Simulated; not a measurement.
# The vacancy V_Ti in TiO2 (Pbcn) at charge −3, part 2 of 2

Wanted: the geometry of V_Ti at charge −3 in TiO2 (Pbcn), and the states that it brings. We take a cell of 96 host atoms with 1 Ti taken out.

Plane-wave PAW DFT, r2SCAN; relaxation and single points of a defect supercell at fixed charge in a uniform background.

So far: The starting structure; Relaxing the atoms, r2SCAN.

### Step 3. Single point

Level of this step: plane-wave PAW DFT, r2SCAN; single point of a charged defect supercell on the structure relaxed with r2SCAN; PAW set soft_1.

Defect states can disperse in a cell of this size, so the energy is taken again at a 2×2×2 shifted mesh, on the relaxed structure. This run also reports how far each state near the gap is spread, and the spin density at the nuclei.

The sampling is now a 2×2×2 shifted mesh.

The input, qm3_M1.point/input.yaml:

```yaml
crystal:
  checkpoint: "../qm3_M1.relax.run"
  host: checkpoint
total_charge: -3
basis:
  ecutwfc: 500
  xc_grid: 2
hamiltonian:
  xc: r2scan
  pseudopotentials: { kind: paw, paw: { folder: soft_1 } }
kpoints:
  mp_grid: { grid: [2, 2, 2], shift: [0.5, 0.5, 0.5] }
magnetization:
  spin_polarized: true
  initial_magnetization: 1
  spin_locking: { lock_magnetization: hard }
scf:
  occupations: { method: fermi_dirac, width: 0.01 }
  max_iter: 80
output:
  forces: true
  eigenvalues: true
  charged_corrections:
    epsilon: [8.12, 6.56, 7.66]
    static_epsilon: [96.87, 32.6, 88.34]
    defect_position: [0.5, 0.412091, 0.625]
  eigenstates: { localisation: true }
  populations: true
  efg: {}
  band_densities: [{ bands: [v1, v1] }, { bands: [c1, c1] }]
  write_density: true
  write_potential: true
  volumetric_format: npy
  elf: true
checkpoint:
  read: "../qm3_M1.relax.run"
  write: "../qm3_M1.point.run"
  compress: false
  write_wavefunctions: false
  write_every: 100000
```

Started as:

```console
$ dft run input.yaml --threads 32 --pin off --max-ram 56524MiB --backend cuda --events-out ev --progress --plain --runs-dir out --max-vram 78GiB
```

Numbers of over 12 decimals in the logs are rounded to 6 here.

The program printed:

```text
[...]
crystal.checkpoint: the structure is that of <dir>, a `relax` run, at its step 12: its result, under r2scan at a charge of -3 e; 95 atoms read, 0 with a starting moment; crystal.structure_sha256 for this input is
[...]
Crystal: 95 atoms, lattice volume = 981.528 Å³
Basis set: ecut = 500 eV, 24899 PW (Γ), exchange–correlation on 144×162×144 points (8 copies of the dense FFT grid, shifted against one another)
Bands: 475, of which v1, the nominal top of the filled ones, is band 380 counted from 1 (379 counted from 0)
Symmetry: 1 space group operations
[...]
k-points: 4 of 8 (time reversal used)
[...]
Stability of the state it starts from, as read at its close in the collinear treatment: not read, because the mixer in use, unlike msr1, does not test its closes by its own steps (another_mixer); its run was given moments
Starting moments: Σ|m| = 1 μB on 95 of 95 sites; this step starts from the density that it was given
[...]
iter 1 solved again at ethr=1.47e-7 eV; its pass at ethr=3.10e-3 eV (dr2=1.12e-3 eV) is discarded
SCF iter   1: F=—  HF=-114136.048285 eV  |F-HF|=—  |Δ(HF+E_count)|=         —  Δρ=7.73e-5 (↑6.79e-5 ↓7.73e-5)  dr2=1.34e-4  dr2_τ=1.74e-6  dr2_m=2.92e-6  M=1.000 μB ∫|m|=1.237 μB  β_m=1.20  ethr=1.47e-7  ⟨swp⟩=4.0  Hψ=25063  notcnv=0
[...]
SCF 1 converged in 7 iterations: F = -114136.055149 eV  dr2 = 4.67e-8
[...]
SCF converged after 7 iterations
[...]
--- Löwdin populations: 95 sites ---
  site symbol       q [e]    m [muB]
     0     Ti     10.5653    -0.0004
     1     Ti     10.5435    -0.0012
  [... 14 atoms left out ...]
    16      O      6.5743     0.0007
  [... 1 atom left out ...]
    18      O      6.5915     0.0008
  [... 1 atom left out ...]
    20      O      6.7172     0.0147
  [... 25 atoms left out ...]
    46      O      6.5991     0.0001
  [... 6 atoms left out ...]
    53      O      6.5881     0.0012
  [... 5 atoms left out ...]
    59      O      6.7124     0.0002
  [... 6 atoms left out ...]
    66      O      6.4208     0.8705
  [... 7 atoms left out ...]
    74     Ti     10.5335    -0.0005
  [... 11 atoms left out ...]
    86     Ti     10.5334    -0.0007
  [... 5 atoms left out ...]
    92      O      6.6005     0.0062
  [... 2 atoms left out ...]
  spilling = 0.003293 (of n_electrons = 759.000000)
--- Band densities, each state counted as filled ---
  window                                       electrons  max residual (eV)  cut levels
  bands: [v1, v1]                    1.000000 + 1.000000             7.5e-5           0
  bands: [c1, c1]                    1.000000 + 1.000000             7.0e-5           0
```

Run time: 11 s. Hardware: 1 × NVIDIA GB200 with 32 threads of Arm Neoverse V2, shared host; peak memory 3.5 GiB; 2.8 min of CPU time.

Under r2SCAN at a 2×2×2 shifted mesh the largest force component on this structure is 0.02 eV/Å.

States next to the filling edge at the first k-point, on the run's own zero (eigenstates.tsv). The participation number counts the atoms that a state is spread over, of 95; bands count from 0.

| spin | band | energy (eV) | occupation | participation | largest share on | share |
| --- | --- | --- | --- | --- | --- | --- |
| down | 373 | 8.016 | 1.00 | 47.4 | O22 | 0.05 |
| down | 374 | 8.058 | 1.00 | 38.9 | O68 | 0.07 |
| down | 375 | 8.075 | 1.00 | 27.0 | O19 | 0.12 |
| down | 376 | 8.088 | 1.00 | 38.1 | O95 | 0.08 |
| down | 377 | 8.143 | 1.00 | 31.5 | O55 | 0.07 |
| down | 378 | 8.196 | 1.00 | 29.9 | O81 | 0.08 |
| down | 379 | 9.421 | 0.00 | 2.4 | O67 | 0.64 |
| down | 380 | 11.380 | 0.00 | 25.8 | Ti26 | 0.08 |
| down | 381 | 11.406 | 0.00 | 24.6 | Ti72 | 0.10 |
| down | 382 | 11.435 | 0.00 | 28.4 | Ti25 | 0.09 |
| down | 383 | 11.443 | 0.00 | 24.8 | Ti52 | 0.10 |
| up | 374 | 8.008 | 1.00 | 37.5 | O22 | 0.09 |
| up | 375 | 8.036 | 1.00 | 32.6 | O17 | 0.08 |
| up | 376 | 8.069 | 1.00 | 27.3 | O19 | 0.12 |
| up | 377 | 8.082 | 1.00 | 35.6 | O95 | 0.09 |
| up | 378 | 8.134 | 1.00 | 29.3 | O35 | 0.08 |
| up | 379 | 8.192 | 1.00 | 32.5 | O81 | 0.07 |
| up | 380 | 11.379 | 0.00 | 26.3 | Ti26 | 0.08 |
| up | 381 | 11.406 | 0.00 | 24.7 | Ti72 | 0.09 |
| up | 382 | 11.434 | 0.00 | 28.6 | Ti25 | 0.08 |
| up | 383 | 11.441 | 0.00 | 26.3 | Ti15 | 0.09 |
| up | 384 | 11.457 | 0.00 | 30.3 | Ti63 | 0.07 |

Under r2SCAN at the first k-point of a 2×2×2 shifted mesh, the highest filled state is spin down, spread over 30 of 95 atoms, and the lowest empty one, 1.22 eV above it, is spin down, spread over 2 of 95 atoms.

Löwdin populations of the atoms near the centre, and their excess over far atoms of the same element, which can also hold differences between inequivalent host sites (the log counts sites from 0):

| atom | distance from the centre (Å) | electrons | excess |
| --- | --- | --- | --- |
| O67 | 1.95 | 6.421 | -0.310 |
| O17 | 2.02 | 6.574 | -0.156 |
| O54 | 2.13 | 6.588 | -0.143 |
| O19 | 2.15 | 6.591 | -0.139 |
| O93 | 2.23 | 6.600 | -0.130 |
| O47 | 2.24 | 6.599 | -0.132 |
| Ti87 | 2.92 | 10.533 | -0.008 |
| Ti75 | 2.92 | 10.534 | -0.007 |

The largest moments in the atoms' spheres: O67 0.73, O64 0.07, O69 0.04, O71 0.03, O66 0.03, Ti61 -0.02 μB.

Isotropic hyperfine couplings from the contact spin densities (Fermi contact term with core polarisation, no dipolar part), the largest:

| atom | isotope | distance from the centre (Å) | contact spin density (e/Å³) | A (MHz) |
| --- | --- | --- | --- | --- |
| O67 | 17O | 1.95 | 0.683 | -61.4 |
| O64 | 17O | 3.52 | 0.142 | -12.8 |
| O71 | 17O | 4.24 | 0.0910 | -8.2 |
| O69 | 17O | 4.08 | 0.0677 | -6.1 |
| Ti61 | 47Ti | 3.50 | -0.131 | 4.9 |
| Ti62 | 47Ti | 3.57 | -0.111 | 4.2 |
| O66 | 17O | 3.85 | 0.0457 | -4.1 |
| O21 | 17O | 3.16 | 0.0367 | -3.3 |
| O70 | 17O | 5.31 | -0.0241 | 2.2 |
| O93 | 17O | 2.23 | 0.0151 | -1.4 |

From the caveats of place-levels on the r2SCAN run of this state at a 2×2×2 shifted mesh, each cut to its opening words:

- charge −3 (1 μB): it parts from the run at its places by a charge that spreads by about 3.8 Å along one vector (1.7 Å or more is wide), by its potential at epsilon [8.12, 6.56, [...]
- charge −3 (1 μB): the far atoms show a dipole or second moment of the defect's charge, for which the correction takes or leaves out 0.334 eV: further moments aren't read, and [...]
- charge −3 (1 μB): its displacements don't fall off away from the defect: farther atoms stand 0.049 Å off the host's places
- charge −3 (1 μB): flagged: stability check not made

### Step 4. What came out

| Item | Value |
| --- | --- |
| charge | −3 |
| total moment | 1.00 μB, locked in the input |
| energy gained in the first finished relaxation of this state as set up | 4.90 eV, from the randomly displaced start |
| largest displacement from the ideal sites | 0.20 Å |
| atoms nearest to the centre | O 1.95, O 2.02, O 2.13, O 2.15, O 2.23, O 2.24 Å |
| highest filled state at the first k-point | spin down, spread over 30 of 95 atoms |
| lowest empty state at the first k-point | 1.22 eV above it, spin down, spread over 2 of 95 atoms |
| largest moment in an atom's sphere | 0.73 μB on O67 |

At charge −3 the cell relaxes by 4.90 eV from its start (a figure that depends in part on that start) in its first finished relaxation; after the last one (r2SCAN) atoms stand up to 0.20 Å from the ideal sites; at the first k-point the highest filled state is spread over 30 of 95 atoms and the lowest empty one lies 1.22 eV above it. place-levels (r2SCAN) holds charge −3 at 1 μB, and puts (−2/−3) at 0.26 eV (no change of the lowest state) and (−3/−4) at -0.12 eV (no change of the lowest state) above the valence top, with a gap of 3.05 eV. The energy fell by 4.902 eV from the randomly displaced start; against the sites as typed, Ti87 ends farthest off, by 0.20 Å, once the mean shift is taken out. Against a neutral run at the same places, place-levels reads the difference in charge as wide (3.78 Å where it is widest against the cell, wide from 1.70 Å); the carrier so read can be that of either run. Limits: r2SCAN makes the gap too small and tends to spread out bound carriers.

[Logs are printed without paths, hosts, clocks, repeated set-up lines and the standing remarks that a program may print on its own settings, such as how far it seeks lower states.]

[Hosts, paths, dates, database ids (printed as entryN), source tags and the programs' standing remarks are cut or masked in the printed files.]

[A defect's name tells the site on which it was built; relaxed atoms can leave that site.]

[For some hosts the program warned that the k-mesh of the response run may be too coarse for force constants and the static dielectric constant; such warnings are not shown here.]
